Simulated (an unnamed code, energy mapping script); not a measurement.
## EuAl2Ga2: J from the energies of magnetic orders

Aim: the exchange couplings of EuAl2Ga2 from the energies of a few collinear orders, and the ordering temperature that they give.

Program: the unnamed code. Level of theory: PBEsol with U = 7.2 eV on Eu f, ortho-atomic projectors, ortho-atomic projectors, high accuracy preset; plane waves, U on orthogonalised atomic orbitals unless named otherwise, collinear spin, no spin–orbit coupling. Results are calculated unless marked as measured.

## (1) The structure

Symmetry: I4/mmm, No. 139, tetragonal system. Conventional cell: a = 4.272 Å, b = 4.272 Å, c = 10.961 Å, α = 90.00°, β = 90.00°, γ = 90.00°. Eu has 8 Ga at 3.27 Å and 8 Al at 3.47 Å nearest. Nearest to Al lie 4 Ga at 2.60 Å and 4 Al at 3.02 Å and 4 Eu at 3.47 Å. Ga has 1 Ga at 2.50 Å and 4 Al at 2.60 Å and 4 Eu at 3.27 Å nearest. Farther neighbours are not listed.

Structure file:

```cif
data_structure
_symmetry_space_group_name_H-M 'I4/mmm'
_symmetry_Int_Tables_number 139
_cell_length_a 4.2723
_cell_length_b 4.2723
_cell_length_c 10.9612
_cell_angle_alpha 90.000
_cell_angle_beta 90.000
_cell_angle_gamma 90.000
_cell_volume 200.07
loop_
_atom_site_label
_atom_site_type_symbol
_atom_site_symmetry_multiplicity
_atom_site_Wyckoff_symbol
_atom_site_fract_x
_atom_site_fract_y
_atom_site_fract_z
_atom_site_occupancy
Eu1 Eu 2 a 0.00000 0.00000 0.00000 1
Al1 Al 4 d 0.00000 0.50000 0.25000 1
Ga1 Ga 4 e 0.50000 0.50000 0.11412 1
```

The cell comes from a database of computed structures, and need not be the one that the compound takes in experiment.

The U corrects the self-interaction that lets semilocal functionals spread d and f electrons too far. Its value here is typed, not computed. Settings are also changed on purpose: ortho-atomic projectors, high accuracy preset.

## (2) One set of occupation matrices for all orders

A corrected shell can settle in several orbital fillings. One parallel run, with an occupation width a fifth wider than the orders use, therefore is to supply the occupation matrices. All orders start from them.

The input, input.yaml:

```yaml
crystal:
  lattice:
    - [-2.136152074, 2.136152074, 5.480605518]
    - [2.136152074, -2.136152074, 5.480605518]
    - [2.136152074, 2.136152074, -5.480605518]
  atoms:
    - { symbol: Eu, position: [0.0, 0.0, 0.0], spin: 7.0 }
    - { symbol: Al, position: [0.75, 0.25, 0.5] }
    - { symbol: Al, position: [0.25, 0.75, 0.5] }
    - { symbol: Ga, position: [0.61412168, 0.61412168, 0.0] }
    - { symbol: Ga, position: [0.38587832, 0.38587832, 0.0] }
magnetization:
  spin_polarized: true
kpoints:
  mp_grid: { grid: [10, 10, 10] }
hamiltonian:
  xc: pbesol
  hubbard:
    sites: [{ species: Eu, l: f, u_eff: 7.2 }]
    projectors: ortho-atomic
scf:
  occupations: { method: fermi_dirac, width: 0.12 }
output:
  eigenvalues: true
accuracy: high
```

Launch:

```bash
$ dft run input.yaml --threads 4 --pin off --max-ram 8192MiB --backend cpu --events-out ev --progress --plain --runs-dir out
```

Numbers of over 12 decimals in the logs are rounded to 6 here.

What it wrote:

```text
basis.fft_grid_basis auto: the FFT boxes are laid along the combinations [[1, 0, 1], [0, 1, 1], [0, 0, 1]] of the cell's own vectors, 4.272, 4.272 and 6.258 Å long. The dense box has 36×36×48 points. Along the cell's own vectors, as sized, it would have 48×48×48, 1.78 times as many. Of the 16 symmetry operations that the crystal satisfies within crystal.symmetry.tolerance (time reversal apart; of a slab, those that k [...]
Engine: dft, aarch64-unknown-linux-gnu
Pseudopotentials: kind: paw
Pseudopotential: Eu, paw, valence charge 17, recommended cutoff 420 eV (normal), Eu.paw
Pseudopotential: Al, paw, valence charge 3, recommended cutoff 420 eV (normal), Al.paw
Pseudopotential: Ga, paw, valence charge 13, recommended cutoff 420 eV (normal), Ga.paw
Functional definition: PBEsol
  exchange = pbesol_x
  correlation = pbesol_c
Crystal: 5 atoms, lattice volume = 100.035 Å³
Basis set: ecut = 420 eV, 1971 PW (Γ), FFT grids on a1+a3, a2+a3, a3
Bands: 38, of which v1, the nominal top of the filled ones, is band 25 counted from 1 (24 counted from 0)
Symmetry: 16 space group operations
Space group: I4/mmm (ITA 139), of the structure as read, at distance tolerance 4.6e-5 Å
Magnetic group: BNS 139.531 (UNI 1191), of the structure as read, at distance tolerance 4.6e-5 Å
k-points: 102 of 1000
Non-local potential: Eu, projectors of the file, l = 0: 3, l = 1: 2, l = 2: 2, l = 3: 3
Non-local potential: Al, projectors of the file, l = 0: 2, l = 1: 2, l = 2: 1
Non-local potential: Ga, projectors of the file, l = 0: 2, l = 1: 2, l = 2: 3, l = 3: 1
PAW form: soft (Blöchl's): semilocal exchange-correlation on the pseudo side does not see the compensation charge
PAW frozen core: Eu, regenerated for the run's functional, and the local potential with it (the file was generated under x = pbe(κ = 0.804, μ = 0.219515), c = pbe(β = 0.066725))
PAW frozen core: Al, regenerated for the run's functional, and the local potential with it (the file was generated under x = pbe(κ = 0.804, μ = 0.219515), c = pbe(β = 0.066725))
PAW frozen core: Ga, regenerated for the run's functional, and the local potential with it (the file was generated under x = pbe(κ = 0.804, μ = 0.219515), c = pbe(β = 0.066725))
PAW one-centre angular grid: Eu, 590 points (default); XC on 64 Gauss nodes
PAW one-centre angular grid: Al, 110 points (default); XC on 64 Gauss nodes
PAW one-centre angular grid: Ga, 590 points (default); XC on 64 Gauss nodes
Initial density: superposition of atomic densities (chi_scale 0.1, normalization cell, long waves kept (reshape's long-wave potential 0.00 eV rms))
Initial wavefunctions: pseudopotential atomic-orbital guess
Functional: x = pbesol(κ = 0.804, μ = 0.123457), c = pbesol(β = 0.046)
[...]
SCF iter   2: F=—  HF=-17201.763411 eV  |F-HF|=—  |Δ(HF+E_count)|=   2.73e-5  Δρ=1.87e-4 (↑1.87e-4 ↓5.71e-5)  dr2=1.03e-4  dr2_m=5.18e-6  M=7.092 μB ∫|m|=7.237 μB  β_m=0.30  ethr=9.28e-9  ⟨swp⟩=3.0  Hψ=16344  notcnv=0
SCF iter   3: F=—  HF=-17201.763390 eV  |F-HF|=—  |Δ(HF+E_count)|=   2.12e-5  Δρ=5.39e-5 (↑5.39e-5 ↓4.00e-5)  dr2=3.39e-5  dr2_m=7.35e-8  M=7.092 μB ∫|m|=7.237 μB  β_m=0.35  ethr=9.28e-9  ⟨swp⟩=2.0  Hψ=12847  notcnv=0
SCF iter   4: F=—  HF=-17201.763385 eV  |F-HF|=—  |Δ(HF+E_count)|=   5.23e-6  Δρ=2.67e-5 (↑2.67e-5 ↓2.67e-5)  dr2=1.29e-5  dr2_m=9.38e-8  M=7.092 μB ∫|m|=7.236 μB  β_m=0.66  ethr=9.28e-9  ⟨swp⟩=2.0  Hψ=12331  notcnv=0
SCF iter   5: F=—  HF=-17201.763381 eV  |F-HF|=—  |Δ(HF+E_count)|=   3.67e-6  Δρ=8.44e-6 (↑8.44e-6 ↓6.04e-6)  dr2=2.52e-7  dr2_m=9.34e-9  M=7.091 μB ∫|m|=7.236 μB  β_m=0.83  ethr=9.28e-9  ⟨swp⟩=2.0  Hψ=10908  notcnv=0
SCF iter   6: F=-17201.763381 eV  HF=-17201.763381 eV  |F-HF|=3.01e-8  |Δ(HF+E_count)|=   1.03e-8  Δρ=2.45e-6 (↑2.39e-6 ↓2.45e-6)  dr2=1.41e-8  dr2_m=6.21e-10  M=7.091 μB ∫|m|=7.236 μB  ethr=2.04e-10  ⟨swp⟩=5.9  Hψ=29107  notcnv=0
SCF 1 converged in 6 iterations: F = -17201.763381 eV  dr2 = 1.41e-8
[...]
SCF converged after 14 iterations (8 of them in the search for the orbital order of the open f shells)
Magnetization: 7.0914 μB (28.0457 up, 20.9543 down)
Absolute magnetization: 7.2365 μB (∫|ρ↑−ρ↓|, with the PAW one-centre terms)
Spin contamination: 0.0753 ħ² per cell (⟨S²⟩ above its minimum at these occupations)
Per-site moments (μB) at R_I (Å): [(6.940227, 1.348760), (-0.011499, 1.074199), (-0.011499, 1.074199), (-0.00842501, 1.032002), (-0.00842501, 1.032002)]
Free energy (F): -17201.763381 eV
Harris-Foulkes:  -17201.763381 eV  (|F-HF|=3.01e-8)
Internal energy: -17201.686415 eV  (E = F + TS)
E sigma→0 (E₀):  -17201.724898 eV
Entropy (-TS):   -0.076966 eV (-15.393 meV/atom)
Fermi energy:    10.181995 eV
--- Per-component energies (eV) ---
  E_band       = -63.235586
  E_kinetic    = 630.134708
  E_local      = -6240.836740  (includes V_loc(G=0)·N_el)
  E_nonlocal   = 1349.604592
  E_hartree    = 2824.464411
  E_xc         = -393.421948
  E_vxc        = -379.030971  (∫ρ·V_xc dr)
  E_hubbard    = 0.239416  (on-site DFT+U / exact-exchange correction)
  E_vhub       = -24.537073  (the Hubbard potential's part of the band-sum identity)
  E_paw        = -11093.050399  (= ΣΔE_a)
  E_vpaw       = -1047.490068  (= ΣTr[D̂ρ^β])
  E_aug_tail   = -0.000229  (compensation charges beyond the density's cutoff)
  E_ewald      = -4281.171291
  E_core_change = 2.351065  (= ΣΔE_core)
  E_smearing   = -0.076966  (= −TS)
  E_closure    = -0.000000  (closes the sum)
  Σ components = -17201.763381   (vs F -17201.763381, Δ=0.00e0)
--- Band table (eV; the first three rows and the last of 204) ---
  k-point 0 ↑: bands = [... 21 lower, 7.6902, 7.7253, 7.7335, 7.7746, 7.7746, 9.7351, 9.7737, 10.6887, ... 9 higher]
  k-point 1 ↑: bands = [... 21 lower, 7.6856, 7.6949, 7.7232, 7.7291, 7.8561, 9.1631, 9.6899, 10.6969, ... 9 higher]
  k-point 2 ↑: bands = [... 21 lower, 7.6738, 7.7150, 7.7189, 7.7345, 7.8437, 8.4837, 8.4874, 12.1236, ... 9 higher]
  k-point 101 ↓: bands = [... 21 lower, 11.0754, 11.0754, 11.3395, 13.0084, 13.3307, 14.5066, 14.5066, 14.5468, ... 9 higher]
Occupation matrices written to <dir>
```

Wall time 29 s (4 threads of Arm Neoverse V2, shared host); peak memory 0.92 GiB; 1.8 min of CPU time.

Numbers from this step:

```
final state                       : ferromagnetic
electrons in the corrected shells : 6.949 e
largest moment                    : 6.94 μB
```

## (3) Order 1: parallel, cell A of 10 atoms

Each cell gets its own parallel run on the same mesh, so that most of the mesh error cancels in the differences.

The input, input.yaml:

```yaml
crystal:
  lattice:
    - [4.272304148, 0.0, 0.0]
    - [-2.136152074, 2.136152074, 5.480605518]
    - [0.0, -8.544608296, 0.0]
  atoms:
    - { symbol: Eu, position: [0.0, 0.0, 0.5], spin: 7.0 }
    - { symbol: Eu, position: [0.0, 0.0, 0.0], spin: 7.0 }
    - { symbol: Al, position: [0.25, 0.5, 0.375] }
    - { symbol: Al, position: [0.25, 0.5, 0.875] }
    - { symbol: Al, position: [0.75, 0.5, 0.625] }
    - { symbol: Al, position: [0.75, 0.5, 0.125] }
    - { symbol: Ga, position: [0.61412168, 0.22824336, 0.80706084] }
    - { symbol: Ga, position: [0.61412168, 0.22824336, 0.30706084] }
    - { symbol: Ga, position: [0.38587832, 0.77175664, 0.69293916] }
    - { symbol: Ga, position: [0.38587832, 0.77175664, 0.19293916] }
magnetization:
  spin_polarized: true
kpoints:
  mp_grid: { grid: [8, 8, 4] }
hamiltonian:
  xc: pbesol
  hubbard:
    sites:
      - { species: Eu, l: f, u_eff: 7.2 }
      - { site: 0, l: f, u_eff: 7.2, starting_ns: [{ spin: up, occupation_matrix: eu1_major }, { spin: down, occupation_matrix: eu1_minor }] }
      - { site: 1, l: f, u_eff: 7.2, starting_ns: [{ spin: up, occupation_matrix: eu1_major }, { spin: down, occupation_matrix: eu1_minor }] }
    projectors: ortho-atomic
    occupation_matrices:
      eu1_major:
        matrix:
          - [0.993, 0.0, 0.0, 0.0, 0.0, 0.0, 0.0]
          - [0.0, 0.992, 0.0, 0.0, 0.0, 0.0, 0.0]
          - [0.0, 0.0, 0.992, 0.0, 0.0, 0.0, 0.0]
          - [0.0, 0.0, 0.0, 0.992, 0.0, 0.0, 0.0]
          - [0.0, 0.0, 0.0, 0.0, 0.988, 0.0, 0.0]
          - [0.0, 0.0, 0.0, 0.0, 0.0, 0.992, 0.0]
          - [0.0, 0.0, 0.0, 0.0, 0.0, 0.0, 0.992]
      eu1_minor:
        matrix:
          - [0.001, 0.0, 0.0, 0.0, 0.0, 0.0, 0.0]
          - [0.0, 0.001, 0.0, 0.0, 0.0, 0.0, 0.0]
          - [0.0, 0.0, 0.001, 0.0, 0.0, 0.0, 0.0]
          - [0.0, 0.0, 0.0, 0.001, 0.0, 0.0, 0.0]
          - [0.0, 0.0, 0.0, 0.0, 0.002, 0.0, 0.0]
          - [0.0, 0.0, 0.0, 0.0, 0.0, 0.001, 0.0]
          - [0.0, 0.0, 0.0, 0.0, 0.0, 0.0, 0.001]
scf:
  occupations: { method: fermi_dirac, width: 0.1 }
output:
  eigenvalues: true
accuracy: high
```

What it wrote:

```text
[...]
Crystal: 10 atoms, lattice volume = 200.070 Å³
Basis set: ecut = 420 eV, 3925 PW (Γ)
Bands: 68, of which v1, the nominal top of the filled ones, is band 49 counted from 1 (48 counted from 0)
Symmetry: 8 space group operations
[...]
k-points: 78 of 256
[...]
Starting moments: Σ|m| = 14 μB on 2 of 10 sites
[...]
SCF iter   1: F=—  HF=-34400.369958 eV  |F-HF|=—  |Δ(HF+E_count)|=         —  Δρ=2.05e-1 (↑2.05e-1 ↓1.56e-1)  dr2=6.38e0  dr2_m=5.91e1  M=14.818 μB ∫|m|=15.163 μB  β_m=1.00  ethr=3.10e-3  ⟨swp⟩=6.8  Hψ=46985  notcnv=0  defer=1
[...]
SCF iter   5: F=—  HF=-34400.886023 eV  |F-HF|=—  |Δ(HF+E_count)|=    3.54e0  Δρ=4.16e-3 (↑2.27e-3 ↓4.16e-3)  dr2=1.14e-2  dr2_m=1.67e-2  M=14.150 μB ∫|m|=14.480 μB  β_m=0.30  ethr=2.37e-5  ⟨swp⟩=2.5  Hψ=22120  notcnv=0  defer=827
[...]
spin-set hold released at iteration 5 (site moments contracting): the magnetisation degrees of freedom join the quasi-Newton model from the next iteration; the mixer history was flushed
SCF iter   6: F=—  HF=-34402.176126 eV  |F-HF|=—  |Δ(HF+E_count)|=    1.29e0  Δρ=4.17e-3 (↑2.84e-3 ↓4.17e-3)  dr2=6.26e-3  dr2_m=2.10e-2  M=14.144 μB ∫|m|=14.466 μB  β_m=0.62  ethr=1.16e-5  ⟨swp⟩=2.1  Hψ=18814  notcnv=0  defer=818
[...]
SCF iter  13: F=-34403.515530 eV  HF=-34403.515530 eV  |F-HF|=1.89e-10  |Δ(HF+E_count)|=   2.84e-8  Δρ=1.61e-6 (↑1.59e-6 ↓1.61e-6)  dr2=2.32e-8  dr2_m=9.13e-10  M=14.145 μB ∫|m|=14.456 μB  ethr=1.02e-10  ⟨swp⟩=16.6  Hψ=51775  notcnv=0
SCF 1 converged in 13 iterations: F = -34403.515530 eV  dr2 = 2.32e-8
[...]
SCF converged after 13 iterations
Magnetization: 14.1449 μB (56.0724 up, 41.9276 down)
Absolute magnetization: 14.4562 μB (∫|ρ↑−ρ↓|, with the PAW one-centre terms)
[...]
Per-site moments (μB) at R_I (Å): [(6.937378, 1.348760), (6.937378, 1.348760), (-0.012614, 1.074199), (-0.012614, 1.074199), (-0.012614, 1.074199), (-0.012614, 1.074199), (-0.00936529, 1.032002), (-0.00936529, 1.032002), (-0.00936529, 1.032002), (-0.00936529, 1.032002)]
Free energy (F): -34403.515530 eV
[...]
Internal energy: -34403.413233 eV  (E = F + TS)
E sigma→0 (E₀):  -34403.464381 eV
Entropy (-TS):   -0.102297 eV (-10.230 meV/atom)
Fermi energy:    10.183737 eV
[...]
--- Specified on-site occupations, and those of the state reported ---
  electrons in the specified blocks: 13.8980 specified, 13.8982 found
  site 0 (l=f) ↑: largest change of an orbital's occupation 0.0006; electrons 6.9410 specified, 6.9411 found; spectral distance 0.0010
[...]
site 1 (l=f) ↓: largest change of an orbital's occupation 0.0003; electrons 0.0080 specified, 0.0080 found; spectral distance 0.0007
[...]
--- Band table (eV; the first three rows and the last of 156) ---
  k-point 0 ↑: bands = [... 45 lower, 7.7230, 7.7299, 7.7437, 7.7529, 7.7784, 7.7784, 8.5866, 9.5601, ... 15 higher]
  k-point 1 ↑: bands = [... 45 lower, 7.6977, 7.7085, 7.7181, 7.7419, 7.7474, 7.9946, 8.5947, 8.6684, ... 15 higher]
  k-point 2 ↑: bands = [... 45 lower, 7.6935, 7.7085, 7.7085, 7.7559, 7.7559, 8.3287, 8.3287, 8.3550, ... 15 higher]
  k-point 77 ↓: bands = [... 45 lower, 11.9125, 12.7855, 12.7855, 13.7443, 13.7443, 14.3630, 14.3630, 14.9868, ... 15 higher]
Occupation matrices written to <dir>
```

Wall time 58 s (4 threads); peak memory 2 GiB; 3.4 min of CPU time.

Spin moment in the sphere by atom:

```csv
atom,spin moment in the sphere (μB)
Eu1,6.94
Eu2,6.94
Al3,-0.01
Al4,-0.01
Al5,-0.01
Al6,-0.01
Ga7,-0.01
Ga8,-0.01
Ga9,-0.01
Ga10,-0.01
```

The run ends ferromagnetic.

## (4) Order 2: compensated +−, cell A of 10 atoms

This order reverses 2 of the 4 neighbours at 4.27 Å, 4 of the 4 neighbours at 6.04 Å and 4 of the 8 neighbours at 6.26 Å, counted for an average magnetic atom.

Changes to input.yaml since step 3:

```diff
@@ -7,3 +7,3 @@
     - { symbol: Eu, position: [0.0, 0.0, 0.5], spin: 7.0 }
-    - { symbol: Eu, position: [0.0, 0.0, 0.0], spin: 7.0 }
+    - { symbol: Eu, position: [0.0, 0.0, 0.0], spin: -7.0 }
     - { symbol: Al, position: [0.25, 0.5, 0.375] }
@@ -26,3 +26,3 @@
       - { site: 0, l: f, u_eff: 7.2, starting_ns: [{ spin: up, occupation_matrix: eu1_major }, { spin: down, occupation_matrix: eu1_minor }] }
-      - { site: 1, l: f, u_eff: 7.2, starting_ns: [{ spin: up, occupation_matrix: eu1_major }, { spin: down, occupation_matrix: eu1_minor }] }
+      - { site: 1, l: f, u_eff: 7.2, starting_ns: [{ spin: up, occupation_matrix: eu1_minor }, { spin: down, occupation_matrix: eu1_major }] }
     projectors: ortho-atomic
```

What it wrote:

```text
[...]
Crystal: 10 atoms, lattice volume = 200.070 Å³
Basis set: ecut = 420 eV, 3925 PW (Γ)
Bands: 68, of which v1, the nominal top of the filled ones, is band 49 counted from 1 (48 counted from 0)
Symmetry: 4 space group operations
[...]
k-points: 78 of 256
[...]
Starting moments: Σ|m| = 14 μB on 2 of 10 sites
Starting magnetic order: antiferromagnet; a translation exchanges its spin sublattices: spin-degenerate at every k-point
[...]
SCF iter   1: F=—  HF=-34400.417837 eV  |F-HF|=—  |Δ(HF+E_count)|=         —  Δρ=1.82e-1 (↑1.82e-1 ↓1.82e-1)  dr2=6.38e0  dr2_m=5.91e1  M=0.000 μB ∫|m|=15.093 μB  β_m=1.00  ethr=3.10e-3  ⟨swp⟩=6.4  Hψ=24723  notcnv=0  defer=77
[...]
SCF iter  15: F=-34403.512806 eV  HF=-34403.512806 eV  |F-HF|=5.40e-9  |Δ(HF+E_count)|=   2.89e-8  Δρ=1.19e-6 (↑1.19e-6 ↓1.19e-6)  dr2=1.25e-8  dr2_m=7.42e-10  M=0.000 μB ∫|m|=14.383 μB  ethr=8.14e-11  ⟨swp⟩=1.5  Hψ=14327  notcnv=0
SCF 1 converged in 15 iterations: F = -34403.512806 eV  dr2 = 1.25e-8
[...]
SCF converged after 15 iterations
an eigenvalue changed by more than its tolerance at an iteration that met the thresholds in force, so the SCF went on 1 time: the last check found none over its tolerance
Magnetization: 0.0000 μB (49.0000 up, 49.0000 down)
Absolute magnetization: 14.3853 μB (∫|ρ↑−ρ↓|, with the PAW one-centre terms)
[...]
Per-site moments (μB) at R_I (Å): [(6.936904, 1.348760), (-6.936904, 1.348760), (-0.000860243, 1.074199), (0.000860243, 1.074199), (-0.000860243, 1.074199), (0.000860243, 1.074199), (-8.456935270557362e-5, 1.032002), (8.456935270538462e-5, 1.032002), (8.456935270552723e-5, 1.032002), (-8.456935270518339e-5, 1.032002)]
Free energy (F): -34403.512806 eV
[...]
Internal energy: -34403.413623 eV  (E = F + TS)
E sigma→0 (E₀):  -34403.463215 eV
Entropy (-TS):   -0.099182 eV (-9.918 meV/atom)
Fermi energy:    10.183733 eV
[...]
--- Specified on-site occupations, and those of the state reported ---
  electrons in the specified blocks: 13.8980 specified, 13.8995 found
[...]
--- Band table (eV; the first three rows and the last of 156) ---
  k-point 0 ↑: bands = [... 45 lower, 9.4429, 9.6351, 9.8902, 9.9749, 10.0611, 10.6428, 10.6558, 10.8067, ... 15 higher]
  k-point 1 ↑: bands = [... 45 lower, 8.6463, 9.1928, 9.7853, 10.1028, 10.3548, 10.3866, 11.1058, 11.2658, ... 15 higher]
  k-point 2 ↑: bands = [... 45 lower, 8.4103, 8.4662, 9.8156, 10.0267, 10.1957, 10.3000, 11.6458, 12.0007, ... 15 higher]
  k-point 77 ↓: bands = [... 45 lower, 7.8022, 7.9593, 8.3356, 8.3817, 10.7592, 10.8767, 11.7473, 11.8324, ... 15 higher]
Occupation matrices written to <dir>
```

Wall time 36 s (4 threads); peak memory 2 GiB.

Spin moment in the sphere by atom:

```csv
atom,spin moment in the sphere (μB)
Eu1,6.94
Eu2,-6.94
Al3,0.00
Al4,0.00
Al5,0.00
Al6,0.00
Ga7,0.00
Ga8,0.00
Ga9,0.00
Ga10,0.00
```

The run ends antiferromagnetic, 0.58 meV a magnetic atom above the parallel order of its cell (energies taken at zero occupation width, not the printed F).

[end of part 1 of 3]

[Logs and program files are shortened in this print: banners, set-up blocks, solver, clock and traceback lines can be left out without a mark of their own.]

[Logs are printed without paths, hosts, clocks, repeated set-up lines and the standing remarks that a program may print on its own settings, such as how far it seeks lower states.]

[Hosts, paths, dates, database ids (printed as entryN), source tags and the programs' standing remarks are cut or masked in the printed files.]

[Where a cell is said to come from a database of computed structures, the database is the Materials Project.]
